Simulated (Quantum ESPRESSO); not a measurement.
**Angle-resolved view of monolayer GaS**

How far below the vacuum do the levels of monolayer GaS lie, and where along the normal do they sit?

Method: DFT, PBEsol, plane waves, ultrasoft GBRV pseudopotentials, scalar-relativistic, in the first sound run; inputs show where later runs differ, in Quantum ESPRESSO 7.5.

This is a report of a sequence of runs, with most program output left out.

## Step 1: The starting structure

The structure is hexagonal, space group P6_3/mmc (No. 194). The conventional cell has a = 3.585 Å, b = 3.585 Å, c = 15.500 Å, α = 90.00°, β = 90.00°, γ = 120.00°. Ga has 3 S at 2.34 Å and 1 Ga at 2.48 Å nearest. Nearest to S lie 3 Ga at 2.34 Å. Farther neighbours and most contacts between anions are not listed.

## Step 2: The crystal that the slab is cut from: self-consistent run

The crystal itself, as given and without relaxation, is the reference for what the surface changes.

scf.in reads:

```
&control
  calculation = 'scf'
  prefix = 'pes'
  outdir = './tmp'
  pseudo_dir = './pp'
  tprnfor = .true.
  tstress = .true.
/
&system
  ibrav = 0
  nat = 8
  ntyp = 2
  ecutwfc = 40.0
  ecutrho = 200.0
  occupations = 'smearing'
  nbnd = 62
  smearing = 'fd'
  degauss = 0.00147
/
&electrons
  conv_thr = 4.8e-08
  mixing_beta = 0.5
  electron_maxstep = 120
/
ATOMIC_SPECIES
Ga 69.7230 ga_pbesol_v1.4.uspp.F.UPF
S 32.0600 s_pbesol_v1.4.uspp.F.UPF
CELL_PARAMETERS angstrom
 3.585000000 0.000000000 0.000000000
 -1.792500000 3.104701073 0.000000000
 0.000000000 0.000000000 15.500000000
ATOMIC_POSITIONS crystal
Ga 0.666666667 0.333333333 0.830000000
Ga 0.333333333 0.666666667 0.330000000
Ga 0.666666667 0.333333333 0.670000000
Ga 0.333333333 0.666666667 0.170000000
S 0.666666667 0.333333333 0.400000000
S 0.333333333 0.666666667 0.900000000
S 0.666666667 0.333333333 0.100000000
S 0.333333333 0.666666667 0.600000000
K_POINTS automatic
12 12 2 0 0 0
```

On the command line:

```console
$ OMP_NUM_THREADS=1 mpirun -n 4 pw.x -nk 4 -in scf.in > scf.out
```

The job ended after 47 s (4 MPI ranks of Intel Xeon 6975P-C (Granite Rapids), shared host; 3.1 min of CPU time).

This step gave:

* free energy: -23896.9247 eV
* Fermi energy: 7.670 eV
* pressure: -1.259 GPa
* gap on the k-mesh: 1.467 eV

At this level the gap is 1.47 eV on the k-mesh of the self-consistent run, which can miss the band edges.

## Step 3: The crystal that the slab is cut from: levels for the DOS

The levels for the density of states are solved on the fixed potential, without another SCF cycle.

nscf.in, as its differences from scf.in of step 2:

```diff
@@ -1,3 +1,3 @@
 &control
-  calculation = 'scf'
+  calculation = 'nscf'
   prefix = 'pes'
@@ -5,4 +5,3 @@
   pseudo_dir = './pp'
-  tprnfor = .true.
-  tstress = .true.
+  verbosity = 'high'
 /
@@ -23,2 +22,3 @@
   electron_maxstep = 120
+  diago_full_acc = .true.
 /
@@ -41,2 +41,2 @@
 K_POINTS automatic
-12 12 2 0 0 0
+12 12 4 0 0 0
```

On the command line:

```console
$ OMP_NUM_THREADS=1 mpirun -n 4 pw.x -nk 4 -in nscf.in > nscf.out
```

It took 61 s on 4 MPI ranks; 4 min of CPU time.

Numbers from this step:

- Fermi energy: 7.523 eV

## Step 4: Projected DOS and spectra

projwfc.x splits the states by atom and shell, which the spectra need, since each shell has its own cross section.

projwfc.in reads:

```
&projwfc
  prefix = 'pes'
  outdir = './tmp'
  filpdos = 'pes'
  ngauss = 0
  degauss = 0.00735
  DeltaE = 0.05
  Emin = -22.48
  Emax = 19.52
/
```

On the command line:

```console
$ OMP_NUM_THREADS=1 mpirun -n 4 projwfc.x -nk 4 -in projwfc.in > projwfc.out
```

Elapsed: 2.6 s, on 4 MPI ranks.

This step gave:

- zero of energy: valence-band maximum
- gap from the DOS mesh: 1.468 eV
- share of occupied states in no projected shell: 0.0024 of the occupied states in the window

The spectra weight each projected shell by its atomic cross section (Dirac–Hartree–Slater) and angular factor, for linear light with the analyser at 54.7° from the polarisation. Broadening, on top of any smearing of the DOS itself: a Gaussian of 0.15 eV and a Lorentzian of 0.05 eV plus 0.05 times the binding energy (full widths). Curves are cut 10 eV under the photon energy, above any shell that the free atom's threshold puts out of reach, or at the lower edge of the window: 11.2 eV at 21.2 eV, 16.9 eV at 40.8 eV, 16.9 eV at 100 eV, 16.9 eV at 1486.7 eV and 16.9 eV at 9251.7 eV. Dipole terms alone, which is rough above 3 keV; no background, satellites or final-state effects.

Share of each shell in the spectrum's area (%), by photon energy:

```
shell  21.2 eV  40.8 eV  100 eV  1486.7 eV  9251.7 eV
Ga 4p      9.9      1.2     0.2        2.1        4.8
Ga 3d      0.0     78.3    90.7       79.4       25.6
Ga 4s      0.2      1.5     0.5        3.4       27.8
 S 3s      0.0      7.1     2.2        9.0       37.0
 S 3p     90.0     11.9     6.4        6.1        4.7
```

Cross sections used, in Mb an electron:

```
shell  21.2 eV  40.8 eV  100 eV  1486.7 eV  9251.7 eV
Ga 4p     0.35    0.035  0.0097     2.1e-4     1.3e-6
Ga 3d        -     0.40    0.81     0.0015     1.2e-6
Ga 4s   0.0091    0.067   0.038     5.8e-4     1.2e-5
 S 3s        -     0.21    0.12     9.8e-4     1.0e-5
 S 3p      1.1     0.14    0.13     2.5e-4     5.0e-7
```

## Step 5: Relaxation

System of this step: GaS. The cell holds 4 atoms: 2 S and 2 Ga. Its edges and angles: a = 3.585 Å, b = 3.585 Å, c = 19.650 Å, α = 90.0°, β = 90.0°, γ = 120.0°. It derives from GaS. How the cell was made: sheets cut from a layered crystal; 1 sheet. Regions: L1, 1 atom (1 S); L2, 1 atom (1 Ga); L3, 1 atom (1 Ga); rest, 1 atom (1 S). Vacuum lies along c.

Levels and vacuum steps follow bond lengths, so the atoms are relaxed first. A dispersion term is on.

relax.in reads:

```
&control
  calculation = 'relax'
  prefix = 'pes'
  outdir = './tmp'
  pseudo_dir = './pp'
  tprnfor = .true.
  nstep = 45
  forc_conv_thr = 0.00117
/
&system
  ibrav = 0
  nat = 4
  ntyp = 2
  ecutwfc = 40.0
  ecutrho = 200.0
  occupations = 'smearing'
  nbnd = 33
  smearing = 'fd'
  degauss = 0.00147
  vdw_corr = 'dft-d3'
  dftd3_version = 4
/
&electrons
  conv_thr = 2.4e-08
  mixing_beta = 0.3
  electron_maxstep = 120
  mixing_mode = 'local-TF'
/
&ions
/
ATOMIC_SPECIES
S 32.0600 s_pbesol_v1.4.uspp.F.UPF
Ga 69.7230 ga_pbesol_v1.4.uspp.F.UPF
CELL_PARAMETERS angstrom
 3.585000000 0.000000000 0.000000000
 -1.792500000 3.104701073 0.000000000
 0.000000000 0.000000000 19.650000000
ATOMIC_POSITIONS crystal
S 0.666666667 0.333333333 0.618320611
Ga 0.333333333 0.666666667 0.563104326
Ga 0.333333333 0.666666667 0.436895674
S 0.666666667 0.333333333 0.381679389
K_POINTS automatic
6 6 1 0 0 0
```

On the command line:

```console
$ OMP_NUM_THREADS=1 mpirun -n 4 pw.x -nk 4 -in relax.in > relax.out
```

It took 72 s on 4 MPI ranks; 4.8 min of CPU time.

The steps of the relaxation:

```csv
step,energy less that of the first step (eV),largest force (eV/Å)
1,0.0000,0.2565
2,-0.0027,0.1690
3,-0.0053,0.1452
4,-0.0082,0.1385
5,-0.0101,0.1048
6,-0.0108,0.0799
7,-0.0112,0.0143
```

The atoms that moved most (Å):

```
atom     dx     dy      dz  length
  S4  0.000  0.000   0.039   0.039
  S1  0.000  0.000  -0.039   0.039
 Ga2  0.000  0.000  -0.028   0.028
 Ga3  0.000  0.000   0.028   0.028
```

The relaxed structure:

```xyz
4
Lattice="3.5850 0.0000 0.0000 -1.7925 3.1047 0.0000 0.0000 0.0000 19.6500" Properties=species:S:1:pos:R:3
S     1.7925    1.0349   12.1115
Ga    0.0000    2.0698   11.0369
Ga    0.0000    2.0698    8.6131
S     1.7925    1.0349    7.5385
```

A gap read on the k-mesh alone can miss the band edges.

Numbers from this step:

| Property | Result |
| --- | --- |
| free energy | -11949.1179 eV |
| Fermi energy | -0.1314 eV |
| gap on the k-mesh | 2.407 eV |

The relaxation ends 2.8 meV an atom lower, with a largest force of 0.014 eV/Å.

## Step 6: Self-consistent run

The self-consistent run comes first.

scf.in reads:

```
&control
  calculation = 'scf'
  prefix = 'pes'
  outdir = './tmp'
  pseudo_dir = './pp'
  tprnfor = .true.
/
&system
  ibrav = 0
  nat = 4
  ntyp = 2
  ecutwfc = 40.0
  ecutrho = 200.0
  occupations = 'smearing'
  nbnd = 33
  smearing = 'fd'
  degauss = 0.00147
/
&electrons
  conv_thr = 2.4e-08
  mixing_beta = 0.3
  electron_maxstep = 120
  mixing_mode = 'local-TF'
/
ATOMIC_SPECIES
S 32.0600 s_pbesol_v1.4.uspp.F.UPF
Ga 69.7230 ga_pbesol_v1.4.uspp.F.UPF
CELL_PARAMETERS angstrom
 3.584999900 0.000000000 0.000000000
 -1.792499950 3.104699540 0.000000000
 0.000000000 0.000000000 19.650001070
ATOMIC_POSITIONS crystal
S 0.666666670 0.333333330 0.616359100
Ga 0.333333330 0.666666670 0.561676100
Ga 0.333333330 0.666666670 0.438323900
S 0.666666670 0.333333330 0.383640900
K_POINTS automatic
12 12 1 0 0 0
```

On the command line:

```console
$ OMP_NUM_THREADS=1 mpirun -n 4 pw.x -nk 4 -in scf.in > scf.out
```

The job ended after 30 s (4 MPI ranks; 2 min of CPU time).

Numbers from this step:

- free energy: -11948.4547 eV
- Fermi energy: 0.2102 eV
- gap on the k-mesh: 2.404 eV

## Step 7: Planar potential and vacuum level

pp.x writes the bare plus Hartree potential and average.x takes its planar mean, whose flat part in the vacuum is the vacuum level.

pp.in reads:

```
&inputpp
  prefix = 'pes'
  outdir = './tmp'
  filplot = 'v.dat'
  plot_num = 11
/
```

average.in reads:

```
1
v.dat
1.0
400
3
3.779
```

On the command line:

```console
$ OMP_NUM_THREADS=1 pp.x -in pp.in > pp.out
$ OMP_NUM_THREADS=1 average.x < average.in > average.out
```

Wall time 3.1 s (1 MPI rank).

Numbers from this step:

- ionisation potential, upper face: 6.222 eV
- upper vacuum level less the lowest empty level (Kohn–Sham affinity): 3.818 eV
- ionisation potential, lower face: 6.222 eV

From the valence-band maximum. Table of planar mean, electrostatic potential by z:

```
z (Å)  planar mean, electrostatic potential (eV)
  0.0                                       6.22
  0.5                                       6.22
  1.0                                       6.22
  1.5                                       6.22
  2.0                                       6.22
  2.5                                       6.22
  3.0                                       6.22
  3.5                                       6.22
  4.0                                       6.22
  4.5                                       6.22
  5.0                                       6.21
  5.5                                       6.15
  6.0                                       5.88
  6.5                                       4.56
  7.0                                      -1.38
  7.5                                      -10.3
  8.0                                      -9.05
  8.5                                      -8.63
  9.0                                      -5.05
  9.5                                       1.71
 10.0                                       2.52
 10.5                                      -2.76
 11.0                                      -8.26
 11.5                                      -8.54
 12.0                                      -10.8
 12.5                                      -4.69
 13.0                                       3.57
 13.5                                       5.67
 14.0                                       6.11
 14.5                                       6.20
 15.0                                       6.22
 15.5                                       6.22
 16.0                                       6.22
 16.5                                       6.22
 17.0                                       6.22
 17.5                                       6.22
 18.0                                       6.22
 18.5                                       6.22
 19.0                                       6.22
 19.5                                       6.22
```

## Step 8: Bands by layer

The bands are solved at chosen points on the fixed potential, and their plane-wave coefficients give each state's share by layer.

bands.in reads:

```
&control
  calculation = 'bands'
  prefix = 'pes'
  outdir = './tmp'
  pseudo_dir = './pp'
  verbosity = 'high'
/
&system
  ibrav = 0
  nat = 4
  ntyp = 2
  ecutwfc = 40.0
  ecutrho = 200.0
  occupations = 'smearing'
  nbnd = 33
  smearing = 'fd'
  degauss = 0.00147
/
&electrons
  conv_thr = 2.4e-08
  mixing_beta = 0.3
  electron_maxstep = 120
  mixing_mode = 'local-TF'
  diago_full_acc = .true.
/
ATOMIC_SPECIES
S 32.0600 s_pbesol_v1.4.uspp.F.UPF
Ga 69.7230 ga_pbesol_v1.4.uspp.F.UPF
CELL_PARAMETERS angstrom
 3.584999900 0.000000000 0.000000000
 -1.792499950 3.104699540 0.000000000
 0.000000000 0.000000000 19.650001070
ATOMIC_POSITIONS crystal
S 0.666666670 0.333333330 0.616359100
Ga 0.333333330 0.666666670 0.561676100
Ga 0.333333330 0.666666670 0.438323900
S 0.666666670 0.333333330 0.383640900
K_POINTS crystal
48
 0.33333333 0.33333333 0.00000000 1
 0.31666667 0.31666667 0.00000000 1
 0.30000000 0.30000000 0.00000000 1
 0.28333333 0.28333333 0.00000000 1
 0.26666667 0.26666667 0.00000000 1
 0.25000000 0.25000000 0.00000000 1
 ! [... 40 more points ...]
 0.36666667 0.26666667 0.00000000 1
 0.35000000 0.30000000 0.00000000 1
```

On the command line:

```console
$ OMP_NUM_THREADS=1 mpirun -n 4 pw.x -nk 4 -in bands.in > bands.out
```

Elapsed: 27 s, on 4 MPI ranks; 1.8 min of CPU time.

A(k,E), total over k along the path and E. Zero: valence-band maximum.

Ten even steps from '_' (0.05 eV⁻¹) to '@' (4.02 eV⁻¹), each cell a mean:
```
::....____....::::::==**##**========++**--........++**::..::
::::------------------::..::----..____..==++++++++++::::::::
::....::::--------==--______::::____________..::..______..::
::::::::--========::::--::--::--++--::______________::--::::
__..::--::..______..--......::::..--==----::....::----....__
--::..________________------..______..----==++++==--::::::--
__________________________________________........__________
____________________________________________________________
____________________________________________________________
____________________________________________________________
__________..::------------------------..____________________
______::--::______..::++%%**--....__..::--..________________
::----..________--**%%@@##@@%%**++--..__..::------------::::
++==----....::++++==++..__..==++--==**++======++==========++
--::....::++%%++====__________--==----++**########==::::----
__..----==++::::--..____________--::..____......::++==::..__
__..::****==--::::--------------::::--..::----------==--..__
--====::..__..::::______________..::..::..__________::====--
--::..______::..__________________..::________________..::--
________..::__________________________::____________________
__....::::____________________________..::..________________
::::::....::--::------::::::::--------::..::--::::------::::
```
Columns: k along the path (Å⁻¹) from 0 to 2.76; rows upwards: E (eV) from -6.17 to 5.51.

A(k,E), top over k along the path and E. Zero: valence-band maximum.

Ten even steps from '0' (0.02 eV⁻¹) to '9' (1.91 eV⁻¹), each cell a mean:
```
100000111124443233442100134111
111112222221112200013444441111
111112222320001200000011100011
111222233213232243200000001211
001110000121112212332110122100
110000000002221000122344321111
000000000000000000000011000000
000000000000000000000000000000
000000000000000000000000000000
000000000000000000000000000000
000001222223332222210000000000
000121000125853100012100000000
112100003689898653100122222111
433211255451014434654444433334
221125754400000343356666631122
012244223100000022100011244210
002553322222222222211222223210
344200121000000012111000001343
321000210000000001200000000023
000012000000000000020000000000
011220000000000000002100000000
222111111111111111111222222222
```
Columns: k along the path (Å⁻¹) from 0 to 2.76; rows upwards: E (eV) from -6.17 to 5.51.

A(k,E), middle over k along the path and E. Zero: valence-band maximum.

Ten even steps from '0' (0.01 eV⁻¹) to '9' (0.91 eV⁻¹), each cell a mean:
```
432111222259996555785211288444
667776543453224310025776654666
322333335420001210000112100123
333457774211111263100000013433
125752100110001114532111245421
774100000001110000255566654577
100000000000000000001122100001
000000000000000000000000000000
000000000000000000000000000000
000000000000000000000000000000
000002444333333334420000000000
001453100001110000135300000000
466300000112111110001465566654
642110011110001101111123333456
331012321100000111123333321233
024322111000000011000011233210
001453211222222211223454442100
112100011000000011122100001211
210000100000000000100000000012
000001000000000000010000000000
000110111100000111101000000000
110025667777777776641011111111
```
Columns: k along the path (Å⁻¹) from 0 to 2.76; rows upwards: E (eV) from -6.17 to 5.51.

Peaks of A(k,E) at the labelled points: for each region the eleven nearest the zero at most, each over 6 % of that point's highest, and the highest may be left out; weight and spread sum the levels within three half widths or 0.3 eV, so near peaks share levels. Peaks of the spectral function, the first 40 of 71 rows:

```csv
point,weight on,E (eV),A (1/eV),weight near the peak,rms spread of levels (eV)
K,total,-5.83,2.164,1,0
K,total,-4.29,2.403,2,0.21
K,total,-3.89,2.415,2,0.21
K,total,-2.27,2.318,1,0
K,total,-1.55,3.201,2,0.092
K,total,-1.49,3.185,2,0.092
K,total,2.65,2.169,1,0
K,total,3.95,2.219,1,0
K,total,4.97,2.258,1,0
K,top,-5.83,0.983,0.455,0
K,top,-4.29,1.021,0.882,0.21
K,top,-3.89,1.1,0.882,0.21
K,top,-2.27,0.893,0.386,0
K,top,-1.59,1.192,0.667,0.087
K,top,2.65,0.484,0.22,0
K,top,3.95,0.766,0.349,0
K,top,4.97,0.493,0.209,0
K,middle,-5.83,0.198,0.09,0
K,middle,-4.31,0.362,0.235,0.198
K,middle,-3.89,0.215,0.235,0.198
K,middle,-2.27,0.532,0.227,0
K,middle,-1.43,1.296,0.665,0.068
K,middle,2.65,1.201,0.56,0
K,middle,3.95,0.687,0.302,0
K,middle,4.97,1.272,0.582,0
Γ,total,-6.11,2.137,1,0
Γ,total,-3.33,2.167,1,0
Γ,total,-0.85,7.643,4,0.053
Γ,total,-0.13,2.48,1,0
Γ,total,2.53,2.223,1,0
Γ,total,3.51,2.244,1,0
Γ,total,5.25,4.601,2,0
Γ,top,-6.11,0.455,0.211,0
Γ,top,-3.33,0.894,0.413,0
Γ,top,-0.85,3.658,1.92,0.053
Γ,top,-0.13,0.962,0.372,0
Γ,top,2.53,0.967,0.436,0
Γ,top,3.51,0.99,0.444,0
Γ,top,5.25,1.484,0.643,0
Γ,middle,-6.11,1.227,0.578,0
```

States with weight above 0.08 nearest the zero at K of the zone, within the window kept, -6.4 to 5.5 eV (levels that the program groups as degenerate share a row):

| E (eV) | weight, total | weight, top | weight, middle |
| --- | --- | --- | --- |
| -5.83 | 1.00 | 0.46 | 0.09 |
| -4.30 | 1.00 | 0.42 | 0.16 |
| -3.88 | 1.00 | 0.46 | 0.08 |
| -2.28 | 1.00 | 0.39 | 0.23 |
| -1.60 | 1.00 | 0.45 | 0.11 |
| -1.42 | 1.00 | 0.22 | 0.56 |
| 2.65 | 1.00 | 0.22 | 0.56 |
| 3.96 | 1.00 | 0.35 | 0.30 |
| 4.98 | 1.00 | 0.21 | 0.58 |

States with weight above 0.08 nearest the zero at Γ of the zone, within the window kept, -6.4 to 5.5 eV (levels that the program groups as degenerate share a row):

```
E (eV)  weight, total  weight, top  weight, middle
 -6.11           1.00         0.21            0.58
 -3.32           1.00         0.41            0.17
 -0.91           2.00         0.95            0.10
 -0.80           2.00         0.97            0.06
 -0.11           1.00         0.37            0.26
  2.53           1.00         0.44            0.13
  3.52           1.00         0.44            0.11
  5.26           2.00         0.64            0.71
```

States with weight above 0.08 nearest the zero at M of the zone, within the window kept, -6.4 to 5.5 eV (levels that the program groups as degenerate share a row):

```csv
E (eV),"weight, total","weight, top","weight, middle"
-6.10,1.00,0.46,0.09
-3.14,1.00,0.31,0.37
-2.24,1.00,0.45,0.10
-2.00,1.00,0.47,0.06
-1.87,1.00,0.44,0.12
-1.26,1.00,0.28,0.45
2.40,1.00,0.32,0.37
2.74,1.00,0.41,0.17
4.54,1.00,0.37,0.26
4.78,1.00,0.35,0.29
```

## Step 9: With spin–orbit coupling: self-consistent run

This step: DFT, PBEsol, plane waves, norm-conserving PseudoDojo pseudopotentials, with spin-orbit coupling (Quantum ESPRESSO 7.5).

Spin–orbit coupling splits and shifts levels of heavy atoms, so the bands are solved again with spinors.

scf.in, as its differences from that of step 6:

```diff
@@ -11,8 +11,10 @@
   ntyp = 2
-  ecutwfc = 40.0
-  ecutrho = 200.0
+  ecutwfc = 80.0
+  ecutrho = 320.0
   occupations = 'smearing'
-  nbnd = 33
+  nbnd = 54
   smearing = 'fd'
   degauss = 0.00147
+  noncolin = .true.
+  lspinorb = .true.
 /
@@ -25,4 +27,4 @@
 ATOMIC_SPECIES
-S 32.0600 s_pbesol_v1.4.uspp.F.UPF
-Ga 69.7230 ga_pbesol_v1.4.uspp.F.UPF
+S 32.0600 S.upf
+Ga 69.7230 Ga.upf
 CELL_PARAMETERS angstrom
```

On the command line:

```console
$ OMP_NUM_THREADS=1 mpirun -n 4 pw.x -nk 4 -in scf.in > scf.out
```

It took 3.3 min on 4 MPI ranks; 13 min of CPU time.

This step gave:

```yaml
free_energy: -4756.6931 eV
fermi_energy: -0.8749 eV
gap_on_the_k_mesh: 2.407 eV
```

(Part 1 of 2 ends here.)

[Logs are printed without paths, hosts, clocks, repeated set-up lines and the standing remarks that a program may print on its own settings, such as how far it seeks lower states.]

[Hosts, paths, dates, database ids (printed as entryN), source tags and the programs' standing remarks are cut or masked in the printed files.]

[Maps of the electrostatic potential energy from the unnamed code leave out the sawtooth potential of an applied field or a dipole correction, so their vacuum need not be flat; work functions include it.]
